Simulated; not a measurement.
# B_Mg (+1) in a 54-atom cell of MgO (Fm-3m)

Aim: the structure, spin and electronic states of B_Mg in MgO (Fm-3m) with charge +1. The model is a cell of 54 host atoms with 1 Mg taken out and 1 B put in.

Program: an electronic-structure code. Level of theory: plane-wave PAW DFT, r2SCAN; relaxation and single points of a defect supercell at fixed charge in a uniform background. Results are calculated unless marked as measured.

### 1. The starting structure

The cell holds 54 atoms: 26 Mg, 27 O and 1 B. Cell: a = 8.925 Å, b = 8.925 Å, c = 8.925 Å, α = 60.0°, β = 60.0°, γ = 60.0°. It derives from MgO (space group Fm-3m). Nearest the centre at fractional (0.667, 0.667, 0.333): B51 at 0.00 Å, O28 at 2.10 Å, O44 at 2.10 Å, O32 at 2.10 Å, O34 at 2.10 Å, O46 at 2.10 Å, O50 at 2.10 Å, Mg9 at 2.98 Å. The cell carries charge +1.

Structure file:

```xyz
54
Lattice="0.0000 6.3112 6.3112 6.3112 0.0000 6.3112 6.3112 6.3112 0.0000" Properties=species:S:1:pos:R:3 pbc="T T T"
Mg    0.0000    0.0000    0.0000
O     2.1037    2.1037    2.1037
Mg    2.1037    2.1037    0.0000
O     4.2075    4.2075    2.1037
Mg    4.2075    4.2075    0.0000
O     6.3112    6.3112    2.1037
Mg    2.1037    0.0000    2.1037
O     4.2075    2.1037    4.2075
Mg    4.2075    2.1037    2.1037
O     6.3112    4.2075    4.2075
Mg    6.3112    4.2075    2.1037
O     8.4150    6.3112    4.2075
Mg    4.2075    0.0000    4.2075
O     6.3112    2.1037    6.3112
Mg    6.3112    2.1037    4.2075
O     8.4150    4.2075    6.3112
Mg    8.4150    4.2075    4.2075
O    10.5187    6.3112    6.3112
Mg    0.0000    2.1037    2.1037
O     2.1037    4.2075    4.2075
Mg    2.1037    4.2075    2.1037
O     4.2075    6.3112    4.2075
Mg    4.2075    6.3112    2.1037
O     6.3112    8.4150    4.2075
Mg    2.1037    2.1037    4.2075
O     4.2075    4.2075    6.3112
Mg    4.2075    4.2075    4.2075
O     6.3112    6.3112    6.3112
Mg    6.3112    6.3112    4.2075
O     8.4150    8.4150    6.3112
Mg    4.2075    2.1037    6.3112
O     6.3112    4.2075    8.4150
Mg    6.3112    4.2075    6.3112
O     8.4150    6.3112    8.4150
Mg    8.4150    6.3112    6.3112
O    10.5187    8.4150    8.4150
Mg    0.0000    4.2075    4.2075
O     2.1037    6.3112    6.3112
Mg    2.1037    6.3112    4.2075
O     4.2075    8.4150    6.3112
Mg    4.2075    8.4150    4.2075
O     6.3112   10.5187    6.3112
Mg    2.1037    4.2075    6.3112
O     4.2075    6.3112    8.4150
Mg    4.2075    6.3112    6.3112
O     6.3112    8.4150    8.4150
Mg    6.3112    8.4150    6.3112
O     8.4150   10.5187    8.4150
Mg    4.2075    4.2075    8.4150
O     6.3112    6.3112   10.5187
B     6.3112    6.3112    8.4150
O     8.4150    8.4150   10.5187
Mg    8.4150    8.4150    8.4150
O    10.5187   10.5187   10.5187
```

Known beforehand: the electronic dielectric constant, 3.24, and the static one, 10.37, from a response run on this crystal (DFPT, PBEsol) at that run's own cell.

The cell's shortest repeat is 8.9 Å.

### 2. Relaxing the atoms, r2SCAN

Random displacements of about 0.05 Å break the site symmetry at the start, so that the relaxation can reach a distorted minimum if there is one. Forces are taken at one point at (¼, ¼, ¼). The cell holds 1 electron fewer than the neutral one, with a uniform background that keeps it neutral on the whole.

qp1.relax/input.yaml

```yaml
crystal:
  lattice:
    - [0.0, 2.10374764, 2.10374764]
    - [2.10374764, 0.0, 2.10374764]
    - [2.10374764, 2.10374764, 0.0]
  atoms:
    - { symbol: Mg, position: [0.0, 0.0, 0.0] }
    - { symbol: O, position: [0.5, 0.5, 0.5] }
  supercell: [3, 3, 3]
  defects: [{ substitution: { at: 50, symbol: B } }]
total_charge: 1
basis:
  ecutwfc: 500
  xc_grid: 2
hamiltonian:
  xc: r2scan
  pseudopotentials: { kind: paw, paw: { folder: soft_1 } }
kpoints:
  mp_grid: { grid: [1, 1, 1], shift: [0.25, 0.25, 0.25] }
scf:
  occupations: { method: fixed }
  max_iter: 80
output:
  forces: true
  charged_corrections: { epsilon: 3.24, static_epsilon: 10.37 }
relax:
  f_tol: 0.02
  max_steps: 80
  random_displacement: { amplitude: 0.05, seed: 9710 }
checkpoint:
  write: "../qp1.relax.run"
  compress: false
  write_wavefunctions: true
  write_every: 100000
```

The run is started by

```
dft run input.yaml --threads 4 --pin off --max-ram 7536MiB --backend cpu --events-out ev --progress --plain --runs-dir out
```

Numbers of over 12 decimals in the logs are rounded to 6 here.

The log of the run:

```text
[... repeated set-up lines and file paths are left out, and long positions are rounded to six places ...]
Engine: dft, aarch64-unknown-linux-gnu
Pseudopotentials: kind: paw
Pseudopotential: Mg, paw, valence charge 10, recommended cutoff 500 eV (meta_gga), soft_1/Mg.paw
Pseudopotential: O, paw, valence charge 6, recommended cutoff 500 eV (meta_gga), soft_1/O.paw
Pseudopotential: B, paw, valence charge 3, recommended cutoff 500 eV (meta_gga), soft_1/B.paw
Functional definition: r2SCAN
  parameter k0 = 0.174
  parameter k1 = 0.065
  parameter a1 = 4.9479
  exchange = r2scan_x(k0 = k0, k1 = k1, a1 = a1)
  correlation = r2scan_c
Crystal: 54 atoms, lattice volume = 502.776 Å³
Basis set: ecut = 500 eV, 12675 PW (Γ), exchange–correlation on 144×144×144 points (8 copies of the dense FFT grid, shifted against one another)
Bands: 266, of which v1, the nominal top of the filled ones, is band 212 counted from 1 (211 counted from 0)
Symmetry: 1 space group operations
k-points: 1
Non-local potential: Mg, projectors of the file, l = 0: 3, l = 1: 2, l = 2: 1
Non-local potential: O, projectors of the file, l = 0: 2, l = 1: 2, l = 2: 1
Non-local potential: B, projectors of the file, l = 0: 2, l = 1: 2, l = 2: 1
PAW form: soft (Blöchl's): semilocal exchange-correlation on the pseudo side does not see the compensation charge
PAW frozen core: Mg, regenerated for the run's functional (the file was generated under x = pbe(κ = 0.804, μ = 0.219515), c = pbe(β = 0.066725))
PAW frozen core: O, regenerated for the run's functional (the file was generated under x = pbe(κ = 0.804, μ = 0.219515), c = pbe(β = 0.066725))
PAW frozen core: B, regenerated for the run's functional (the file was generated under x = pbe(κ = 0.804, μ = 0.219515), c = pbe(β = 0.066725))
PAW one-centre angular grid: Mg, 302 points (default); XC on 224 Gauss nodes
PAW one-centre angular grid: O, 302 points (default); XC on 160 Gauss nodes
PAW one-centre angular grid: B, 302 points (default); XC on 223 of its mesh's 2233 points in the sphere
Initial density: superposition of atomic densities (chi_scale 0.1, normalization cell, long waves kept (reshape's long-wave potential 0.22 eV rms))
Initial wavefunctions: pseudopotential atomic-orbital guess
Functional: x = r2scan, c = r2scan; τ floored in thin density (d = 2e-4 eV/Å³)
SCF iter   1: F=—  HF=-65678.948380 eV  |F-HF|=—  |Δ(HF+E_count)|=         —  Δρ=8.86e-2  dr2=3.33e1  dr2_τ=2.02e0  ethr=3.10e-3  ⟨swp⟩=5.0  Hψ=761  notcnv=0  defer=51
preconditioner: auto → Resta (q_TF=auto, 2.652 Å⁻¹)  ε∞=3.1  [insulator: Δε(μ)=4.535 eV  Ē_g=16.957 eV  n_scr=168 (ndim 8)  ℏωp=24.3 eV  f_vac=0.000  ε∞_Penn≈3.1]
SCF iter   2: F=—  HF=-65681.400469 eV  |F-HF|=—  |Δ(HF+E_count)|=    2.45e0  Δρ=4.42e-2  dr2=7.47e0  dr2_τ=3.01e-1  ethr=3.10e-3  ⟨swp⟩=3.0  Hψ=475  notcnv=0  defer=52
SCF iter   3: F=—  HF=-65684.468089 eV  |F-HF|=—  |Δ(HF+E_count)|=    3.07e0  Δρ=1.07e-2  dr2=4.65e-1  dr2_τ=2.83e-2  ethr=1.76e-3  ⟨swp⟩=4.0  Hψ=476  notcnv=0  defer=51
SCF iter   4: F=—  HF=-65684.748111 eV  |F-HF|=—  |Δ(HF+E_count)|=   2.80e-1  Δρ=6.98e-3  dr2=2.15e-1  dr2_τ=2.27e-2  ethr=1.10e-4  ⟨swp⟩=3.0  Hψ=396  notcnv=0  defer=52
SCF iter   5: F=—  HF=-65684.705295 eV  |F-HF|=—  |Δ(HF+E_count)|=   4.28e-2  Δρ=1.15e-3  dr2=3.47e-3  dr2_τ=3.87e-4  ethr=5.07e-5  ⟨swp⟩=3.0  Hψ=329  notcnv=0  defer=52
SCF iter   6: F=—  HF=-65684.709512 eV  |F-HF|=—  |Δ(HF+E_count)|=   4.22e-3  Δρ=5.27e-4  dr2=1.08e-3  dr2_τ=1.18e-4  ethr=8.18e-7  ⟨swp⟩=2.0  Hψ=376  notcnv=0  defer=52
SCF iter   7: F=—  HF=-65684.709792 eV  |F-HF|=—  |Δ(HF+E_count)|=   2.81e-4  Δρ=2.60e-4  dr2=2.74e-4  dr2_τ=3.54e-5  ethr=2.54e-7  ⟨swp⟩=2.0  Hψ=327  notcnv=0  defer=52
SCF iter   8: F=-65684.709775 eV  HF=-65684.709772 eV  |F-HF|=2.74e-6  |Δ(HF+E_count)|=   2.00e-5  Δρ=4.22e-5  dr2=6.07e-6  dr2_τ=5.40e-7  ethr=2.36e-9  ⟨swp⟩=3.0  Hψ=898  notcnv=0
SCF 1 converged in 8 iterations: F = -65684.709775 eV  dr2 = 6.07e-6
  greatest PAW one-centre occupation: 1.000 electrons in one spin orbital (limit 2), on the Mg atom at site 22 (counted from 0), in its partial waves of l = 0
relax step   1: F+E_penalty+E_count = -65684.70977516 eV  Δ(F+E_penalty+E_count) = +0.000e0 eV  max|allowed force component| = 2.936e0 eV/Å  Δτ_max = 0.0000 Å  (8 SCF iters, dr2 threshold 1.00e-5 eV, accepted)
[... the SCF cycles and remarks between the steps are left out from here to the last step ...]
relax step   2: F+E_penalty+E_count = -65686.50050721 eV  Δ(F+E_penalty+E_count) = -1.791e0 eV  max|allowed force component| = 1.832e0 eV/Å  Δτ_max = 0.1291 Å  (6 SCF iters, dr2 threshold 1.00e-4 eV, accepted)
relax step   3: F+E_penalty+E_count = -65687.44316838 eV  Δ(F+E_penalty+E_count) = -9.427e-1 eV  max|allowed force component| = 8.365e-1 eV/Å  Δτ_max = 0.1992 Å  (6 SCF iters, dr2 threshold 1.00e-4 eV, accepted)
relax step   4: F+E_penalty+E_count = -65687.68974917 eV  Δ(F+E_penalty+E_count) = -2.466e-1 eV  max|allowed force component| = 1.019e0 eV/Å  Δτ_max = 0.0704 Å  (5 SCF iters, dr2 threshold 1.00e-4 eV, accepted)
relax step   5: F+E_penalty+E_count = -65688.37865258 eV  Δ(F+E_penalty+E_count) = -6.889e-1 eV  max|allowed force component| = 1.714e0 eV/Å  Δτ_max = 0.1962 Å  (6 SCF iters, dr2 threshold 1.00e-4 eV, accepted)
relax step   6: F+E_penalty+E_count = -65689.03922633 eV  Δ(F+E_penalty+E_count) = -6.606e-1 eV  max|allowed force component| = 1.420e0 eV/Å  Δτ_max = 0.1950 Å  (6 SCF iters, dr2 threshold 1.00e-4 eV, accepted)
relax step   7: F+E_penalty+E_count = -65689.76681234 eV  Δ(F+E_penalty+E_count) = -7.276e-1 eV  max|allowed force component| = 1.671e0 eV/Å  Δτ_max = 0.1951 Å  (6 SCF iters, dr2 threshold 1.00e-4 eV, accepted)
relax step   8: F+E_penalty+E_count = -65690.38397326 eV  Δ(F+E_penalty+E_count) = -6.172e-1 eV  max|allowed force component| = 6.168e-1 eV/Å  Δτ_max = 0.2000 Å  (6 SCF iters, dr2 threshold 1.00e-4 eV, accepted)
relax step   9: F+E_penalty+E_count = -65690.45472640 eV  Δ(F+E_penalty+E_count) = -7.075e-2 eV  max|allowed force component| = 4.125e-2 eV/Å  Δτ_max = 0.0686 Å  (5 SCF iters, dr2 threshold 5.18e-5 eV, accepted)
relax step  10: F+E_penalty+E_count = -65690.45472793 eV  Δ(F+E_penalty+E_count) = -1.531e-6 eV  max|allowed force component| = 4.175e-2 eV/Å  Δτ_max = 0.0000 Å  (4 SCF iters, accepted)
relax step  11: F+E_penalty+E_count = -65690.45486592 eV  Δ(F+E_penalty+E_count) = -1.380e-4 eV  max|allowed force component| = 5.647e-2 eV/Å  Δτ_max = 0.0114 Å  (6 SCF iters, accepted)
relax step  12: F+E_penalty+E_count = -65690.45538244 eV  Δ(F+E_penalty+E_count) = -5.165e-4 eV  max|allowed force component| = 1.324e-2 eV/Å  Δτ_max = 0.0072 Å  (4 SCF iters, dr2 threshold 3.19e-6 eV, accepted)
iter 1 solved again at ethr=2.17e-10 eV; its pass at ethr=3.10e-3 eV (dr2=9.22e-7 eV) is discarded
SCF iter   1: F=—  HF=-65690.455382 eV  |F-HF|=—  |Δ(HF+E_count)|=         —  Δρ=1.99e-5  dr2=9.22e-7  dr2_τ=1.31e-7  ethr=2.17e-10  ⟨swp⟩=1.0  Hψ=643  notcnv=0  defer=48
SCF iter   2: F=—  HF=-65690.455383 eV  |F-HF|=—  |Δ(HF+E_count)|=   4.94e-7  Δρ=1.09e-5  dr2=2.70e-7  dr2_τ=2.13e-8  ethr=2.17e-10  ⟨swp⟩=2.0  Hψ=293  notcnv=0  defer=48
SCF iter   3: F=-65690.455383 eV  HF=-65690.455383 eV  |F-HF|=2.11e-9  |Δ(HF+E_count)|=   1.48e-7  Δρ=1.40e-6  dr2=8.20e-9  dr2_τ=7.54e-10  ethr=2.36e-11  ⟨swp⟩=4.0  Hψ=801  notcnv=0
SCF 13 converged in 3 iterations: F = -65690.455383 eV  dr2 = 8.20e-9
relax step  13: F+E_penalty+E_count = -65690.45538265 eV  Δ(F+E_penalty+E_count) = -2.118e-7 eV  max|allowed force component| = 1.329e-2 eV/Å  Δτ_max = 0.0000 Å  (3 SCF iters, accepted)
NSCF: frozen V_eff on 1 k-points
the band table was solved once a step of the walk had ended and its energy, with any forces and stress, was formed, with the checks that follow a solve (1145 applications of the Hamiltonian). They found nothing against the state; [...]
iter 1 solved again at ethr=1.94e-12 eV; its pass at ethr=3.10e-3 eV (dr2=8.23e-9 eV) is discarded
SCF iter   1: F=—  HF=-65690.455383 eV  |F-HF|=—  |Δ(HF+E_count)|=         —  Δρ=1.40e-6  dr2=8.20e-9  dr2_τ=7.54e-10  ethr=1.94e-12  ⟨swp⟩=2.0  Hψ=809  notcnv=0
SCF iter   2: F=-65690.455383 eV  HF=-65690.455383 eV  |F-HF|=1.63e-9  |Δ(HF+E_count)|=   1.92e-9  Δρ=7.49e-7  dr2=2.63e-9  dr2_τ=1.73e-10  ethr=1.93e-12  ⟨swp⟩=3.0  Hψ=550  notcnv=0
SCF 14 converged in 2 iterations: F = -65690.455383 eV  dr2 = 2.63e-9
NSCF: frozen V_eff on 1 k-points
the band table was solved once a step of the walk had ended and its energy, with any forces and stress, was formed, with the checks that follow a solve (784 applications of the Hamiltonian). They found nothing against the state; [...]
SCF converged after 2 iterations
Free energy (F): -65690.455383 eV
Harris-Foulkes:  -65690.455383 eV  (|F-HF|=1.63e-9)
Internal energy: -65690.455383 eV  (E = F + TS)
E sigma→0 (E₀):  -65690.455383 eV
Fermi energy:    7.749126 eV
--- Per-component energies (eV) ---
  E_band       = -8197.345186
  E_kinetic    = 6569.464291
  E_local      = -45115.011257  (includes V_loc(G=0)·N_el)
  E_nonlocal   = 6472.726851
  E_hartree    = 15094.911730
  E_xc         = -2659.754504
  E_vxc        = -3827.888140  (∫ρ·V_xc dr)
  E_paw        = -12445.238092  (= ΣΔE_a)
  E_vpaw       = -2731.001492  (= ΣTr[D̂ρ^β])
  E_aug_tail   = 0.007284  (compensation charges beyond the density's cutoff)
  E_vtau       = 244.534209  (kinetic-family band-sum trace: ∫τ·v_τ [+ j·A + Jᵃ·Aᵃ] dr)
  E_ewald      = -33605.999423
  E_core_change = -1.562262  (= ΣΔE_core)
  E_smearing   = -0.000000  (= −TS)
  E_closure    = -0.000000  (closes the sum)
  E_deformation_potential = 18.125463  (in the stress; not in F)
  Σ components = -65690.455383   (vs F -65690.455383, Δ=0.00e0)
--- Forces (eV/Å), atoms counted from 1 ---
  atom   1  Mg     0.00141724     0.00010074     0.00252185
  atom   2  O     -0.00061979     0.00477974     0.00046362
  [... 25 atoms left out ...]
  atom  28  O      0.00332430    -0.00221614     0.00097614
  [... 3 atoms left out ...]
  atom  32  O      0.00327119    -0.00417722    -0.00283882
  [... 1 atom left out ...]
  atom  34  O     -0.00454535    -0.00802000    -0.00803429
  atom  35  Mg     0.00140768    -0.00044981     0.00381183
  [... 8 atoms left out ...]
  atom  44  O      0.00291788     0.00197264     0.00190857
  [... 1 atom left out ...]
  atom  46  O     -0.00198490    -0.00119114    -0.00350986
  atom  47  Mg    -0.00016414    -0.00110927     0.00064534
  [... 2 atoms left out ...]
  atom  50  O     -0.00235857    -0.00172851    -0.00475113
  atom  51  B      0.00365775     0.01360526     0.00884639
  [... 1 atom left out ...]
  atom  53  Mg     0.00007455    -0.00121018     0.00164266
  [... 1 atom left out ...]
  max |Σ_I F_I| component: 1.77e-2 eV/Å
--- Charged-cell corrections in eV (Makov–Payne, q = +1.000 e, ε = 10.370) ---
  F (periodic)     = -65690.455383  (uncorrected; the corrections below are reported, never added to it)
  E_corr1          = +0.252188  (monopole, q²α_M/2εL)
  F Makov-Payne    = -65690.203195  (F + E_corr1; no measured alignment; for a localised charge, not one spread in a band: unchecked)
  no potential alignment in this run, which stands beside a crystal: run the host's input off dft write-host-input, and read the two finished runs by dft place-levels (neither reads a slab, a wire or a sheet, whose cell leaves a vacuum)
--- Band table (eV) ---
  k-point 0: bands = ["-67.7316", "-67.7253", "-67.7233", "-67.5743", [... 258 left out ...] "21.1407", "21.1441", "21.1902", "21.3409"]
--- Relaxed structure (13 steps of the walk, 13 accepted, 0 SCFs on fresh bases) ---
  F+E_penalty+E_count = -65690.45538265 eV   max|allowed force component| = 1.329e-2 eV/Å
  atoms:
    - { symbol: Mg, position: [0.002847, -0.000133, -0.000860] }
    - { symbol: O, position: [0.172863, 0.161673, 0.164209] }
    [... 25 atoms left out ...]
    - { symbol: O, position: [0.514341, 0.537533, 0.474994] }
    [... 3 atoms left out ...]
    - { symbol: O, position: [0.514416, 0.807456, 0.205036] }
    [... 1 atom left out ...]
    - { symbol: O, position: [0.513455, 0.807560, 0.475070] }
    - { symbol: Mg, position: [0.318652, 0.664962, 0.684998] }
    [... 8 atoms left out ...]
    - { symbol: O, position: [0.845533, 0.488945, 0.156435] }
    [... 1 atom left out ...]
    - { symbol: O, position: [0.845537, 0.489397, 0.509883] }
    - { symbol: Mg, position: [0.677051, 0.335111, 0.665258] }
    [... 2 atoms left out ...]
    - { symbol: O, position: [0.845570, 0.842416, 0.156847] }
    - { symbol: B, position: [0.542331, 0.707990, 0.375497] }
    [... 1 atom left out ...]
    - { symbol: Mg, position: [0.677118, 0.656387, 0.665326] }
    [... 1 atom left out ...]
```

Elapsed: 2.3 min, on 4 threads of Arm Neoverse V1, shared host; peak memory 1.5 GiB; 8.6 min of CPU time.

Step by step:

```csv
step,energy less that of the first step (eV),largest force component (eV/Å)
1,0.0000,2.9358
2,-1.7907,1.8316
3,-2.7334,0.8365
4,-2.9800,1.0186
5,-3.6689,1.7135
6,-4.3295,1.4204
7,-5.0570,1.6714
8,-5.6742,0.6168
9,-5.7450,0.0413
10,-5.7450,0.0418
11,-5.7451,0.0565
12,-5.7456,0.0132
13,-5.7456,0.0133
```

The atoms that moved most (Å, from the sites as typed, ahead of the random displacement, the mean shift of all atoms taken out):

```csv
atom,dx,dy,dz,length
B51,0.523,-0.522,-0.522,0.905
O32,0.075,0.330,-0.071,0.345
O28,0.076,-0.071,0.329,0.345
O34,-0.324,-0.076,-0.076,0.341
Mg33,-0.021,-0.103,-0.102,0.146
Mg35,0.101,0.020,-0.102,0.145
Mg21,0.101,-0.102,0.019,0.145
O44,-0.138,0.009,0.009,0.138
```

The largest force component ends at 0.0133 eV/Å, within the tolerance of 0.02 eV/Å. The energy fell by 5.75 eV, counted from the randomly displaced start.

Neighbours of B51 at the end:

```csv
atom,distance (Å)
O32,1.404
O28,1.405
O34,1.406
Mg35,2.440
Mg21,2.440
Mg33,2.443
O16,2.740
O46,2.863
O50,2.863
O44,2.865
```

Among the atoms that came to bonding distance: O28–B51 1.40 Å (from 2.10); O32–B51 1.40 Å (from 2.10); O34–B51 1.41 Å (from 2.10).

(Continued in part 2 of 2.)

[Logs are printed without paths, hosts, clocks, repeated set-up lines and the standing remarks that a program may print on its own settings, such as how far it seeks lower states.]

[Hosts, paths, dates, database ids (printed as entryN), source tags and the programs' standing remarks are cut or masked in the printed files.]

[A defect's name tells the site on which it was built; relaxed atoms can leave that site.]

[For some hosts the program warned that the k-mesh of the response run may be too coarse for force constants and the static dielectric constant; such warnings are not shown here.]
